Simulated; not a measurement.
# Collinear magnetic orders of EuCd2Sb2

Aim: find out whether EuCd2Sb2 carries moments, and which collinear order costs least.

Method: PBE with U = 6 eV on Eu f; plane-wave spin-polarised DFT, collinear, default PAW files, self-consistent single point.

## 1. The structure

The structure is trigonal, space group P-3m1 (No. 164). The conventional cell has a = 4.744 Å, b = 4.744 Å, c = 7.705 Å, α = 90.00°, β = 90.00°, γ = 120.00°. Eu has 6 Sb at 3.33 Å nearest. Cd has 4 Sb at 2.89 to 3.00 Å nearest. Nearest to Sb lie 4 Cd at 2.89 to 3.00 Å and 3 Eu at 3.33 Å. Farther neighbours are not listed.

## 2. Start 1: ferro +

The first start has every moment pointing the same way.

The input, input.yaml:

```yaml
crystal:
  lattice:
    - [4.7439215846, 0.0, 0.0]
    - [-2.3719607923, 4.1083566058, 0.0]
    - [0.0, 0.0, 7.70451817]
  atoms:
    - { symbol: Eu, position: [0.0, 0.0, 0.0], spin: 7.0 }
    - { symbol: Cd, position: [0.66666667, 0.33333333, 0.36530419] }
    - { symbol: Cd, position: [0.33333333, 0.66666667, 0.63469581] }
    - { symbol: Sb, position: [0.66666667, 0.33333333, 0.75441209] }
    - { symbol: Sb, position: [0.33333333, 0.66666667, 0.24558791] }
magnetization:
  spin_polarized: true
kpoints:
  mp_grid: { grid: [8, 8, 6] }
hamiltonian:
  xc: pbe
  hubbard: { sites: [{ species: Eu, l: f, u_eff: 6.0 }] }
scf:
  occupations: { method: fermi_dirac, width: 0.15 }
checkpoint:
  write: ground.run
  compress: false
  write_wavefunctions: false
  write_every: 100000
```

Started as:

```console
dft run input.yaml --threads 4 --pin off --max-ram 8192MiB --backend cpu --events-out ev --progress --plain --runs-dir out
```

Numbers of over 12 decimals in the logs are rounded to 6 here.

The log of the run:

```text
Eu: projections on atomic orbitals take those of the free atom [Kr 4d10] 4f7 5s2 5p6 5d0 6s2, of charge +0.00 (hamiltonian.pseudopotentials.projection_atoms); the dataset's partial waves leave at most 1.0e-3 of an orbital's norm unspanned inside its sphere
Cd: projections on atomic orbitals take those of the free atom [Ar 3d10] 4s2 4p6 4d10 5s2, of charge +0.00 (hamiltonian.pseudopotentials.projection_atoms); the dataset's partial waves leave at most 1.3e-5 of an orbital's norm unspanned inside its sphere
Sb: projections on atomic orbitals take those of the free atom [Kr] 4d10 5s2 5p3, of charge +0.00 (hamiltonian.pseudopotentials.projection_atoms); the dataset's partial waves leave at most 3.6e-6 of an orbital's norm unspanned inside its sphere
band count auto-derived: 58 (N_el = 87.0; filled up to band 44; 57 by the electrons, moments and atoms)
Engine: dft, aarch64-unknown-linux-gnu
Pseudopotentials: kind: paw
Pseudopotential: Eu, paw, valence charge 17, recommended cutoff 420 eV (normal), Eu.paw
Pseudopotential: Cd, paw, valence charge 20, recommended cutoff 420 eV (normal), Cd.paw
Pseudopotential: Sb, paw, valence charge 15, recommended cutoff 420 eV (normal), Sb.paw
Functional definition: PBE
  parameter kappa = 0.804
  parameter beta = 0.066725
  exchange = pbe_x(kappa = kappa, mu = beta*pi^2/3)
  correlation = pbe_c(beta = beta)
Crystal: 5 atoms, lattice volume = 150.159 Å³
Basis set: ecut = 420 eV, 2875 PW (Γ)
Bands: 58, of which v1, the nominal top of the filled ones, is band 44 counted from 1 (43 counted from 0)
Symmetry: 12 space group operations
Space group: P-3m1 (ITA 164), of the structure as read, at distance tolerance 5.3e-5 Å
Magnetic group: BNS 164.85 (UNI 1315), of the structure as read, at distance tolerance 5.3e-5 Å
k-points: 50 of 384
Non-local potential: Eu, projectors of the file, l = 0: 3, l = 1: 2, l = 2: 2, l = 3: 3
Non-local potential: Cd, projectors of the file, l = 0: 3, l = 1: 2, l = 2: 2, l = 3: 1
Non-local potential: Sb, projectors of the file, l = 0: 2, l = 1: 2, l = 2: 2, l = 3: 2
PAW form: soft (Blöchl's): semilocal exchange-correlation on the pseudo side does not see the compensation charge
PAW one-centre angular grid: Eu, 590 points (default); XC on 64 Gauss nodes
PAW one-centre angular grid: Cd, 590 points (default); XC on 64 Gauss nodes
PAW one-centre angular grid: Sb, 590 points (default); XC on 64 Gauss nodes
Initial density: superposition of atomic densities (chi_scale 0.1, normalization cell, long waves kept (reshape's long-wave potential 0.11 eV rms))
Initial wavefunctions: pseudopotential atomic-orbital guess
Functional: x = pbe(κ = 0.804, μ = 0.219515), c = pbe(β = 0.066725)
SCF iter   1: F=—  HF=-38245.059764 eV  |F-HF|=—  |Δ(HF+E_count)|=         —  Δρ=3.56e-2 (↑3.56e-2 ↓2.05e-2)  dr2=2.40e0  dr2_m=5.60e-1  M=6.978 μB ∫|m|=7.133 μB  β_m=0.30  ethr=3.10e-3  ⟨swp⟩=6.3  Hψ=21396  notcnv=0  defer=26
preconditioner: auto → Kerker (q_TF=auto, 2.491 Å⁻¹)  [metal: Δε(μ)=0.090 eV  Ē_g=11.189 eV  σ=0.150 eV  W_gap=0.15  n_scr=36 (ndim 8)  ℏωp=20.6 eV  f_vac=0.035  D(μ)=0.45/eV (n_scr^D=0)]
spin=Collinear: Kerker preconditioning applied to the charge; magnetization (m = ρ↑ − ρ↓) channel mixes plain (no charge-response kernel on spin).
SCF iter   2: F=—  HF=-38245.427480 eV  |F-HF|=—  |Δ(HF+E_count)|=   3.68e-1  Δρ=2.25e-2 (↑2.25e-2 ↓1.42e-2)  dr2=1.11e0  dr2_m=2.38e-1  M=6.988 μB ∫|m|=7.160 μB  β_m=0.49  ethr=2.75e-3  ⟨swp⟩=3.6  Hψ=10647  notcnv=0
SCF iter   3: F=—  HF=-38246.591329 eV  |F-HF|=—  |Δ(HF+E_count)|=    1.16e0  Δρ=9.13e-3 (↑9.13e-3 ↓5.12e-3)  dr2=3.20e-1  dr2_m=2.40e-2  M=7.003 μB ∫|m|=7.211 μB  β_m=0.66  ethr=1.28e-3  ⟨swp⟩=3.5  Hψ=15257  notcnv=0  defer=3
SCF iter   4: F=—  HF=-38246.716101 eV  |F-HF|=—  |Δ(HF+E_count)|=   1.25e-1  Δρ=2.64e-3 (↑2.64e-3 ↓1.92e-3)  dr2=2.74e-2  dr2_m=3.00e-3  M=7.002 μB ∫|m|=7.217 μB  β_m=0.73  ethr=3.67e-4  ⟨swp⟩=3.7  Hψ=14565  notcnv=0
SCF iter   5: F=—  HF=-38246.739835 eV  |F-HF|=—  |Δ(HF+E_count)|=   2.37e-2  Δρ=8.97e-4 (↑8.97e-4 ↓8.85e-4)  dr2=9.88e-3  dr2_m=6.31e-5  M=7.000 μB ∫|m|=7.208 μB  β_m=0.87  ethr=3.15e-5  ⟨swp⟩=2.1  Hψ=8939  notcnv=0
SCF iter   6: F=—  HF=-38246.742552 eV  |F-HF|=—  |Δ(HF+E_count)|=   2.72e-3  Δρ=3.51e-4 (↑3.51e-4 ↓3.44e-4)  dr2=1.30e-3  dr2_m=5.07e-6  M=6.999 μB ∫|m|=7.206 μB  β_m=0.89  ethr=1.14e-5  ⟨swp⟩=2.1  Hψ=10177  notcnv=0
SCF iter   7: F=—  HF=-38246.742975 eV  |F-HF|=—  |Δ(HF+E_count)|=   4.22e-4  Δρ=1.87e-4 (↑1.84e-4 ↓1.87e-4)  dr2=4.00e-4  dr2_m=2.71e-7  M=6.998 μB ∫|m|=7.206 μB  β_m=0.94  ethr=1.49e-6  ⟨swp⟩=2.0  Hψ=9837  notcnv=0
SCF iter   8: F=—  HF=-38246.743305 eV  |F-HF|=—  |Δ(HF+E_count)|=   3.30e-4  Δρ=1.19e-4 (↑1.19e-4 ↓7.20e-5)  dr2=8.90e-5  dr2_m=2.49e-6  M=6.999 μB ∫|m|=7.206 μB  β_m=0.97  ethr=4.60e-7  ⟨swp⟩=2.0  Hψ=9474  notcnv=0
Initial density: handed on by an earlier stage of this run
iter 1 solved again at ethr=1.05e-7 eV; its pass at ethr=1.15e-6 eV (dr2=9.17e-5 eV) is discarded
SCF iter   1: F=—  HF=-38246.743306 eV  |F-HF|=—  |Δ(HF+E_count)|=         —  Δρ=1.08e-4 (↑1.08e-4 ↓7.23e-5)  dr2=8.56e-5  dr2_m=1.73e-6  M=6.998 μB ∫|m|=7.206 μB  ethr=1.05e-7  ⟨swp⟩=1.5  Hψ=42691  notcnv=0
iteration 1: the SCF starts in the orbital order of the open f shells that the search before it chose, by its bands or by converging an SCF in each of two, with that order's moments; no other order was found more than 0.2 meV higher (one found slightly lower counts as degenerate)
preconditioner: auto → Kerker (q_TF=auto, 2.491 Å⁻¹)  [metal: Δε(μ)=0.127 eV  Ē_g=12.271 eV  σ=0.150 eV  W_gap=0.21  n_scr=36 (ndim 8)  ℏωp=21.2 eV  f_vac=0.049  D(μ)=0.31/eV (n_scr^D=0)]
spin=Collinear: Kerker preconditioning applied to the charge; magnetization (m = ρ↑ − ρ↓) channel mixes plain (no charge-response kernel on spin).
SCF iter   2: F=—  HF=-38246.743441 eV  |F-HF|=—  |Δ(HF+E_count)|=   1.36e-4  Δρ=1.76e-4 (↑1.76e-4 ↓8.47e-5)  dr2=1.84e-4  dr2_m=6.20e-6  M=6.998 μB ∫|m|=7.205 μB  β_m=0.30  ethr=9.84e-8  ⟨swp⟩=2.0  Hψ=9520  notcnv=0
SCF iter   3: F=—  HF=-38246.743414 eV  |F-HF|=—  |Δ(HF+E_count)|=   2.76e-5  Δρ=7.27e-5 (↑7.27e-5 ↓5.43e-5)  dr2=9.73e-5  dr2_m=4.11e-7  M=6.998 μB ∫|m|=7.206 μB  β_m=0.39  ethr=9.84e-8  ⟨swp⟩=1.6  Hψ=6262  notcnv=0
SCF iter   4: F=—  HF=-38246.743402 eV  |F-HF|=—  |Δ(HF+E_count)|=   1.15e-5  Δρ=2.83e-5 (↑2.77e-5 ↓2.83e-5)  dr2=4.36e-5  dr2_m=5.27e-9  M=6.998 μB ∫|m|=7.206 μB  β_m=0.59  ethr=9.84e-8  ⟨swp⟩=1.0  Hψ=5801  notcnv=0
SCF iter   5: F=—  HF=-38246.743395 eV  |F-HF|=—  |Δ(HF+E_count)|=   6.98e-6  Δρ=1.54e-5 (↑1.54e-5 ↓1.09e-5)  dr2=4.61e-6  dr2_m=3.75e-8  M=6.998 μB ∫|m|=7.206 μB  β_m=0.70  ethr=5.01e-8  ⟨swp⟩=1.9  Hψ=6359  notcnv=0
SCF iter   6: F=—  HF=-38246.743395 eV  |F-HF|=—  |Δ(HF+E_count)|=   7.30e-7  Δρ=5.60e-6 (↑4.85e-6 ↓5.60e-6)  dr2=5.02e-7  dr2_m=2.11e-9  M=6.998 μB ∫|m|=7.206 μB  β_m=0.83  ethr=5.30e-9  ⟨swp⟩=2.0  Hψ=7911  notcnv=0
SCF iter   7: F=-38246.743395 eV  HF=-38246.743395 eV  |F-HF|=3.19e-8  |Δ(HF+E_count)|=   6.55e-8  Δρ=2.97e-6 (↑2.97e-6 ↓2.37e-6)  dr2=9.82e-8  dr2_m=1.42e-9  M=6.998 μB ∫|m|=7.206 μB  ethr=1.15e-10  ⟨swp⟩=4.6  Hψ=20601  notcnv=0
SCF 1 converged in 7 iterations: F = -38246.743395 eV  dr2 = 9.82e-8
  greatest PAW one-centre occupation: 1.000 electrons in one spin orbital (limit 2), on the Cd atom at site 2 (counted from 0), in its partial waves of l = 0
SCF converged after 15 iterations (8 of them in the search for the orbital order of the open f shells)
Magnetization: 6.9984 μB (46.9992 up, 40.0008 down)
Absolute magnetization: 7.2080 μB (∫|ρ↑−ρ↓|, with the PAW one-centre terms)
Spin contamination: 0.0364 ħ² per cell (⟨S²⟩ above its minimum at these occupations)
Per-site moments (μB) at R_I (Å): [(6.944353, 1.373184), (-0.00713541, 1.192142), (-0.00713541, 1.192142), (-0.025080, 1.192142), (-0.025080, 1.192142)]
Free energy (F): -38246.743395 eV
Harris-Foulkes:  -38246.743395 eV  (|F-HF|=3.19e-8)
Internal energy: -38246.715462 eV  (E = F + TS)
E sigma→0 (E₀):  -38246.729428 eV
Entropy (-TS):   -0.027932 eV (-5.586 meV/atom)
Fermi energy:    10.478328 eV
--- Per-component energies (eV) ---
  E_band       = -1297.331053
  E_kinetic    = 1774.570575
  E_local      = -12718.165137  (includes V_loc(G=0)·N_el)
  E_nonlocal   = 1272.958774
  E_hartree    = 5766.577128
  E_xc         = -807.365880
  E_vxc        = -838.589778  (∫ρ·V_xc dr)
  E_hubbard    = 0.080507  (on-site DFT+U / exact-exchange correction)
  E_vhub       = -20.816839  (the Hubbard potential's part of the band-sum identity)
  E_paw        = -23710.998912  (= ΣΔE_a)
  E_vpaw       = -2300.449243  (= ΣTr[D̂ρ^β])
  E_aug_tail   = 0.000023  (compensation charges beyond the density's cutoff)
  E_ewald      = -9824.372541
  E_smearing   = -0.027932  (= −TS)
  E_closure    = -0.000000  (closes the sum)
  Σ components = -38246.743395   (vs F -38246.743395, Δ=0.00e0)
--- Band table (eV; the first three rows and the last of 100) ---
  k-point 0 ↑: bands = [... 40 lower, 8.0179, 8.0684, 8.9132, 8.9132, 10.2859, 10.5442, 10.5442, 10.7217, ... 10 higher]
  k-point 1 ↑: bands = [... 40 lower, 8.0180, 8.0683, 8.9787, 8.9787, 9.7740, 10.3831, 10.3831, 10.3934, ... 10 higher]
  k-point 2 ↑: bands = [... 40 lower, 8.0184, 8.0683, 8.8902, 9.1477, 9.1477, 10.0615, 10.0615, 10.3764, ... 10 higher]
  k-point 49 ↓: bands = [... 40 lower, 11.9087, 12.0938, 13.4569, 13.6619, 13.9967, 14.5470, 14.9394, 15.3482, ... 10 higher]
Occupation matrices written to <dir>
```

The job ended after 31 s (4 threads of Arm Neoverse V2, shared host; peak memory 1 GiB).

The column dr2 measures how far the density is from self-consistency, as an energy; F and HF (Harris–Foulkes) agree once it is small.

Site moment by atom:

```csv
atom,site moment (μB)
Eu1,6.94
Cd2,-0.01
Cd3,-0.01
Sb4,-0.03
Sb5,-0.03
```

The run ends ferromagnetic, with moments up to 6.94 μB.

## 3. Order 2, typed as antiferro q=(0,1/2,0) +−

Wavevectors q are in fractions of the reciprocal vectors of the first cell as typed.

Opposed moments come next; the k mesh has the same density, so that energies compare.

The cell is doubled to 10 atoms to hold this order.

input.yaml, the sections that differ from step 2:

```yaml
crystal:
  lattice:
    - [4.7439215846, 0.0, 0.0]
    - [-4.7439215846, 8.2167132116, 0.0]
    - [0.0, 0.0, 7.70451817]
  atoms:
    - { symbol: Eu, position: [0.0, 0.0, 0.0], spin: 7.0 }
    - { symbol: Eu, position: [0.0, 0.5, 0.0], spin: -7.0 }
    - { symbol: Cd, position: [0.66666667, 0.166666665, 0.36530419] }
    - { symbol: Cd, position: [0.66666667, 0.666666665, 0.36530419] }
    - { symbol: Cd, position: [0.33333333, 0.333333335, 0.63469581] }
    - { symbol: Cd, position: [0.33333333, 0.833333335, 0.63469581] }
    - { symbol: Sb, position: [0.66666667, 0.166666665, 0.75441209] }
    - { symbol: Sb, position: [0.66666667, 0.666666665, 0.75441209] }
    - { symbol: Sb, position: [0.33333333, 0.333333335, 0.24558791] }
    - { symbol: Sb, position: [0.33333333, 0.833333335, 0.24558791] }
kpoints:
  mp_grid: { grid: [8, 4, 6] }
# magnetization, hamiltonian, scf, checkpoint: as in step 2
```

The log of the run:

```text
[...]
Crystal: 10 atoms, lattice volume = 300.318 Å³
Basis set: ecut = 420 eV, 5813 PW (Γ)
Bands: 115, of which v1, the nominal top of the filled ones, is band 87 counted from 1 (86 counted from 0)
Symmetry: 4 space group operations
[...]
k-points: 66 of 192
[...]
Starting magnetic order: antiferromagnet; a translation exchanges its spin sublattices: spin-degenerate at every k-point
[...]
SCF iter   1: F=—  HF=-76490.094137 eV  |F-HF|=—  |Δ(HF+E_count)|=         —  Δρ=2.92e-2 (↑2.92e-2 ↓2.92e-2)  dr2=4.84e0  dr2_m=1.13e0  M=-0.000 μB ∫|m|=14.153 μB  β_m=0.30  ethr=3.10e-3  ⟨swp⟩=6.2  Hψ=56681  notcnv=0  defer=8
[...]
SCF iter   8: F=-76493.486745 eV  HF=-76493.486745 eV  |F-HF|=3.99e-8  |Δ(HF+E_count)|=   6.34e-8  Δρ=1.27e-6 (↑1.24e-6 ↓1.27e-6)  dr2=3.88e-8  dr2_m=5.65e-11  M=0.000 μB ∫|m|=14.363 μB  ethr=5.75e-11  ⟨swp⟩=5.3  Hψ=58448  notcnv=0
SCF 1 converged in 8 iterations: F = -76493.486745 eV  dr2 = 3.88e-8
[...]
SCF converged after 16 iterations (8 of them in the search for the orbital order of the open f shells)
Magnetization: 0.0000 μB (87.0000 up, 87.0000 down)
Absolute magnetization: 14.3679 μB (∫|ρ↑−ρ↓|, with the PAW one-centre terms)
[...]
Per-site moments (μB) at R_I (Å): [(6.949502, 1.373184), (-6.949501, 1.373184), (0.00302232, 1.192142), (-0.00302238, 1.192142), (-0.00302238, 1.192142), (0.00302232, 1.192142), (-0.00225931, 1.192142), (0.00225925, 1.192142), (0.00225925, 1.192142), (-0.00225931, 1.192142)]
Free energy (F): -76493.486745 eV
[...]
Internal energy: -76493.431798 eV  (E = F + TS)
E sigma→0 (E₀):  -76493.459271 eV
Entropy (-TS):   -0.054947 eV (-5.495 meV/atom)
Fermi energy:    10.481807 eV
[...]
--- Band table (eV; the first three rows and the last of 132) ---
  k-point 0 ↑: bands = [... 83 lower, 8.9982, 10.1846, 10.4602, 10.4616, 10.6988, 10.7471, 10.9773, 12.1823, ... 24 higher]
  k-point 1 ↑: bands = [... 83 lower, 9.1036, 9.7193, 10.3092, 10.3104, 10.3906, 10.8497, 11.5721, 12.1356, ... 24 higher]
  k-point 2 ↑: bands = [... 83 lower, 9.2167, 9.2962, 9.9927, 9.9935, 10.3847, 11.1159, 11.7062, 11.7633, ... 24 higher]
  k-point 65 ↓: bands = [... 83 lower, 8.5459, 8.6888, 9.0342, 9.1964, 11.6158, 11.7659, 11.8054, 12.0338, ... 24 higher]
Occupation matrices written to <dir>
```

Elapsed: 3.6 min, on 4 threads; peak memory 3.5 GiB; 14 min of CPU time.

Site moment by atom:

```csv
atom,site moment (μB)
Eu1,6.95
Eu2,-6.95
Cd3,0.00
Cd4,0.00
Cd5,0.00
Cd6,0.00
Sb7,0.00
Sb8,0.00
Sb9,0.00
Sb10,0.00
```

The run ends antiferromagnetic, with moments up to 6.95 μB.

## 4. Energies of the orders

Lowest of the starts tried; no proof of the ground state. Ranking, by row:

```csv
typed order,final state,order kept,energy over the lowest (meV an atom),energy (meV a magnetic atom),largest moment (μB),net moment (μB a cell),atoms
ferro +,ferromagnetic,yes,0,0,6.944,6.998,5
"antiferro q=(0,1/2,0) +-",antiferromagnetic,yes,0.004,0.022,6.949,0,10
```

## 5. Results

```json
{
 "lowest state found": "ferromagnetic (typed ferro +)",
 "largest site moment in that state": "6.94 μB",
 "net moment a cell in that state": "7 μB",
 "next state": "antiferromagnetic, 0.0222 meV a magnetic atom higher"
}
```

**Reading.** Of the runs that finished, the ferromagnetic state from the start «ferro +» lies lowest, with moments up to 6.94 μB, 0.022 meV a magnetic atom below the next, an antiferromagnetic state. The two lowest states lie so close that the mesh, the functional or spin–orbit coupling could swap them. The moments on Eu change by no more than 1 % between the orders, so they keep their size. The smearing matters: by the energies extrapolated to zero width, «antiferro q=(0,1/2,0) +−» would come first. These are free energies at a smearing of 0.15 eV; extrapolated to zero width the step to the next state is -0.207 meV a magnetic atom.

To bear in mind: Only free energies at a smearing of 0.15 eV are compared; with states at the Fermi level the differences shift at zero width. Only 2 distinct end states were reached, which is no proof of the ground state: further patterns and wavevectors are not in the ranking. The cell is a computed entry of a database, at its computed volume; whether it is the phase that this substance takes at low temperature was not checked, so the results belong to this structure alone. The 4f shell is half filled, so it carries no orbital moment to first order.

[Logs and program files are shortened in this print: banners, set-up blocks, solver, clock and traceback lines can be left out without a mark of their own.]

[Logs are printed without paths, hosts, clocks, repeated set-up lines and the standing remarks that a program may print on its own settings, such as how far it seeks lower states.]

[Hosts, paths, dates, database ids (printed as entryN), source tags and the programs' standing remarks are cut or masked in the printed files.]

[Where a cell is said to come from a database of computed structures, the database is the Materials Project.]
